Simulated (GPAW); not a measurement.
# Monolayer P: surface electronic structure, part 4 of 4

How far below the vacuum do the levels of monolayer P lie, and where along the normal do they sit?

GPAW 26.7.0; DFT, PBEsol, PAW datasets of GPAW, plane waves, scalar-relativistic.

So far: Starting point; The crystal that the slab is cut from; Relaxation; Bands by layer.

## Step 4: Bands by layer (continued)

Peaks of A(k,E) at the labelled points: for each region the eleven nearest the zero at most, each over 6 % of that point's highest, and the highest may be left out; weight and spread sum the levels within three half widths or 0.3 eV, so near peaks share levels. Peaks of the spectral function, the first 40 of 72 rows:

| point | weight on | E (eV) | A (1/eV) | weight near the peak | rms spread of levels (eV) |
| --- | --- | --- | --- | --- | --- |
| X | total | -3.16 | 8.065 | 2 | 0 |
| X | total | -2.68 | 8.186 | 2 | 0 |
| X | total | -1.02 | 7.954 | 2 | 0 |
| X | total | 1.94 | 8.01 | 2 | 0 |
| X | total | 3.28 | 8.533 | 4 | 0.145 |
| X | top | -3.16 | 1.841 | 0.466 | 0 |
| X | top | -2.68 | 0.529 | 0.12 | 0 |
| X | top | -1.02 | 0.716 | 0.18 | 0 |
| X | top | 1.94 | 1.122 | 0.28 | 0 |
| X | top | 3.28 | 0.779 | 0.647 | 0.126 |
| X | middle | -3.16 | 1.85 | 0.46 | 0 |
| X | middle | -2.68 | 1.719 | 0.419 | 0 |
| X | middle | -1.02 | 2.573 | 0.648 | 0 |
| X | middle | 1.94 | 1.118 | 0.278 | 0 |
| X | middle | 3.28 | 1.561 | 0.643 | 0.144 |
| Γ | total | -5.86 | 3.972 | 1 | 0 |
| Γ | total | -4.8 | 4.223 | 1 | 0 |
| Γ | total | -4.46 | 4.209 | 1 | 0 |
| Γ | total | -3.64 | 4.015 | 1 | 0 |
| Γ | total | -1.9 | 6.676 | 2 | 0.036 |
| Γ | total | 0 | 4.074 | 1 | 0 |
| Γ | total | 0.68 | 4.112 | 1 | 0 |
| Γ | total | 1.34 | 4.087 | 1 | 0 |
| Γ | total | 2.54 | 4.018 | 1 | 0 |
| Γ | total | 3.4 | 4.077 | 1 | 0 |
| Γ | top | -5.86 | 0.745 | 0.188 | 0 |
| Γ | top | -4.8 | 0.412 | 0.095 | 0 |
| Γ | top | -4.46 | 0.608 | 0.148 | 0 |
| Γ | top | -3.64 | 0.213 | 0.051 | 0 |
| Γ | top | -1.92 | 0.875 | 0.252 | 0.034 |
| Γ | top | 0 | 0.899 | 0.221 | 0 |
| Γ | top | 0.68 | 1.034 | 0.255 | 0 |
| Γ | top | 1.34 | 0.439 | 0.105 | 0 |
| Γ | top | 2.54 | 0.399 | 0.099 | 0 |
| Γ | top | 3.4 | 0.191 | 0.043 | 0 |
| Γ | middle | -5.86 | 1.252 | 0.317 | 0 |
| Γ | middle | -4.8 | 1.249 | 0.308 | 0 |
| Γ | middle | -4.46 | 0.328 | 0.063 | 0 |
| Γ | middle | -3.64 | 1.03 | 0.259 | 0 |
| Γ | middle | -1.88 | 0.656 | 0.195 | 0.035 |

From the valence-band maximum. Planar mean, electrostatic potential against z:

z (Å), planar mean, electrostatic potential (eV) and a bar from the least value:
```
      0.0        4.9 ##############################
      0.5        4.9 ##############################
      1.0        4.9 ##############################
      1.5        4.9 ##############################
      2.0        4.9 ##############################
      2.5        4.9 ##############################
      3.0        4.9 ##############################
      3.5        4.9 ##############################
      4.0        4.9 ##############################
      4.5        4.9 ##############################
      5.0        4.9 ##############################
      5.5        4.8 ##############################
      6.0        4.2 #############################
      6.5        1.9 ##########################
      7.0       -7.2 ################
      7.5      -20.4 
      8.0       -8.2 ##############
      8.5       -0.5 ########################
      9.0       -4.9 ##################
      9.5      -19.1 #
     10.0      -11.4 ###########
     10.5        0.4 #########################
     11.0        3.9 #############################
     11.5        4.7 ##############################
     12.0        4.9 ##############################
     12.5        4.9 ##############################
     13.0        4.9 ##############################
     13.5        4.9 ##############################
     14.0        4.9 ##############################
     14.5        4.9 ##############################
     15.0        4.9 ##############################
     15.5        4.9 ##############################
     16.0        4.9 ##############################
     16.5        4.9 ##############################
     17.0        4.9 ##############################
```

The DOS has structure finer than the step of the table below, so its rows give means over 1 eV, whole bins alone (the curve runs from -16.5 to 4.59 eV). Peaks (eV: height): -9.2: 3.84, -3.4: 4.37, 2.5: 4.66, 2.9: 4.02, 3.2: 3.72, 3.7: 4.06, 4.5: 4.16.

The DOS by E, zero at the valence-band maximum; means over each step:

| E (eV) | DOS (states/eV/cell) |
| --- | --- |
| -16 | 2.7e-4 |
| -15 | 0.568 |
| -14 | 0.868 |
| -13 | 1.11 |
| -12 | 1.22 |
| -11 | 0.381 |
| -10 | 0.949 |
| -9 | 1.43 |
| -8 | 0.757 |
| -7 | 0.299 |
| -6 | 1.41 |
| -5 | 2.20 |
| -4 | 1.78 |
| -3 | 2.49 |
| -2 | 2.27 |
| -1 | 2.00 |
| 0 | 0.262 |
| 1 | 0.992 |
| 2 | 2.72 |
| 3 | 3.25 |
| 4 | 2.55 |

Electrostatic potential energy averaged over the atom's compensation charge by atom:

| atom | electrostatic potential energy averaged over the atom's compensation charge (eV) |
| --- | --- |
| P1 | -116 |
| P2 | -116 |
| P3 | -116 |
| P4 | -116 |

States with weight above 0.08 nearest the zero at X of the zone, within the window kept, -7.4 to 3.6 eV (levels that the program groups as degenerate share a row):

| E (eV) | weight, total | weight, top | weight, middle |
| --- | --- | --- | --- |
| -3.17 | 2.00 | 0.47 | 0.46 |
| -2.68 | 2.00 | 0.12 | 0.42 |
| -1.02 | 2.00 | 0.18 | 0.65 |
| 1.94 | 2.00 | 0.28 | 0.28 |
| 3.28 | 2.00 | 0.16 | 0.37 |
| 3.57 | 2.00 | 0.49 | 0.27 |

States with weight above 0.08 nearest the zero at Γ of the zone, within the window kept, -7.4 to 3.6 eV (levels that the program groups as degenerate share a row):

| E (eV) | weight, total | weight, top | weight, middle |
| --- | --- | --- | --- |
| -4.80 | 1.00 | 0.10 | 0.31 |
| -4.45 | 1.00 | 0.15 | 0.06 |
| -3.63 | 1.00 | 0.05 | 0.26 |
| -1.94 | 1.00 | 0.17 | 0.09 |
| -1.87 | 1.00 | 0.08 | 0.11 |
| 0.00 | 1.00 | 0.22 | 0.25 |
| 0.68 | 1.00 | 0.26 | 0.14 |
| 1.34 | 1.00 | 0.10 | 0.24 |
| 2.55 | 1.00 | 0.10 | 0.17 |
| 3.40 | 1.00 | 0.04 | 0.30 |

States with weight above 0.08 nearest the zero at Y of the zone, within the window kept, -7.4 to 3.6 eV (levels that the program groups as degenerate share a row):

| E (eV) | weight, total | weight, top | weight, middle |
| --- | --- | --- | --- |
| -4.81 | 2.00 | 0.15 | 0.70 |
| -2.76 | 2.00 | 0.20 | 0.43 |
| -2.09 | 2.00 | 0.42 | 0.48 |
| 1.24 | 2.00 | 0.23 | 0.39 |
| 1.80 | 2.00 | 0.23 | 0.32 |
| 3.44 | 2.00 | 0.49 | 0.28 |

States with weight above 0.08 nearest the zero at S of the zone, within the window kept, -7.4 to 3.6 eV (levels that the program groups as degenerate share a row):

| E (eV) | weight, total | weight, top | weight, middle |
| --- | --- | --- | --- |
| -5.08 | 2.00 | 0.21 | 0.45 |
| -5.01 | 2.00 | 0.22 | 0.40 |
| -1.38 | 2.00 | 0.48 | 0.33 |
| 2.34 | 2.00 | 0.46 | 0.51 |

The largest force component on a free atom is 0.004 eV/Å, so the atoms are at rest for these settings too.

## Step 5: Outcome

| Item | Value |
| --- | --- |
| ionisation potential | 4.90 eV |
| electron affinity (Kohn–Sham) | 4.22 eV |

In words: The valence top of monolayer P lies 4.90 eV below the vacuum and the lowest empty level 4.22 eV. The gap on the path is nearly direct (the least direct gap, at Γ, is within 0.03 eV). The scalar-relativistic gap is 0.62 eV wider than in the crystal as given, the usual direction, since the bands that disperse along the stacking narrow in few sheets; relaxation of the sheet may add to it. The in-plane lattice is the parent's, not this functional's own, and band edges are sensitive to such strain. The affinity uses the Kohn–Sham gap, which is too small, so the true affinity is lower and the true ionisation potential usually higher.

Run times and hardware (GPAW, PBEsol, P, 4 atoms, cutoff 420 eV), all on 4 MPI ranks of Intel Xeon Platinum 8488C (Sapphire Rapids), shared host:

| run | k-mesh | wall time |
| --- | --- | --- |
| SCF | 8×8×6 | 13 s |
| relaxation | 6×6×1 | 15 s |
| SCF and bands | 6×8×1 | 23 s |

[Logs are printed without paths, hosts, clocks, repeated set-up lines and the standing remarks that a program may print on its own settings, such as how far it seeks lower states.]

[Hosts, paths, dates, database ids (printed as entryN), source tags and the programs' standing remarks are cut or masked in the printed files.]

[Maps of the electrostatic potential energy from the unnamed code leave out the sawtooth potential of an applied field or a dipole correction, so their vacuum need not be flat; work functions include it.]
